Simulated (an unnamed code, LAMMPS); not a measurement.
**What do other settings change for amorphous 62In2O3-38SiO2 (mol %) (89 atoms)?**

Density of this cell: 5.37 g/cm³. The cell holds 89 atoms: 26 In, 8 Si and 55 O. Its edges and angles: a = 10.817 Å, b = 10.817 Å, c = 10.817 Å, α = 90.0°, β = 90.0°, γ = 90.0°. 89 atoms (26 Sc, 8 Si, 55 O) placed at random at 3.2 g/cm³, melted at 5000 K for 10 ps at fixed volume with the Morse and Coulomb pair potential with partial charges (Pedone, Malavasi, Menziani, Cormack and Segre, J. Phys. Chem. B 110, 11780 (2006)). Quenched from 5000 K to 300 K at 50 K/ps and fixed volume, held 10 ps at zero pressure, then minimised at fixed cell. Then Sc was replaced by In and the cell scaled by 1.031 (the potential has no terms for the new elements, so the cell is a start for a DFT relaxation).

Geometry: as built.

Reference run: Kohn-Sham DFT, PBE, PAW (set soft_2), plane waves (unnamed code), cutoff 420 eV, Γ point, fermi-dirac smearing of 0.025 eV.

- r.m.s. force component: 0.3684 eV/Å
- pressure: -2.498 GPa
- gap (highest filled to lowest empty level): 0.6961 eV
- SCF cycles: 10
- time: 3.6 min on 4 threads of Intel Xeon Platinum 8488C (Sapphire Rapids), shared host

Variants, in no order:
A. functional r2SCAN (500 eV)
B. functional PBEsol
C. support functions medium

Q: Order the variants from the smallest to the largest r.m.s. change of the forces.

C, B, A.

```csv
variant,"Δ force, r.m.s. (meV/Å)",share of r.m.s. force (%)
C. support functions medium,1.23,0.334
B. functional PBEsol,58.1,15.8
A. functional r2SCAN (500 eV),92.6,25.1
```

[Logs are printed without paths, hosts, clocks, repeated set-up lines and the standing remarks that a program may print on its own settings, such as how far it seeks lower states.]

[Hosts, paths, dates, database ids (printed as entryN), source tags and the programs' standing remarks are cut or masked in the printed files.]
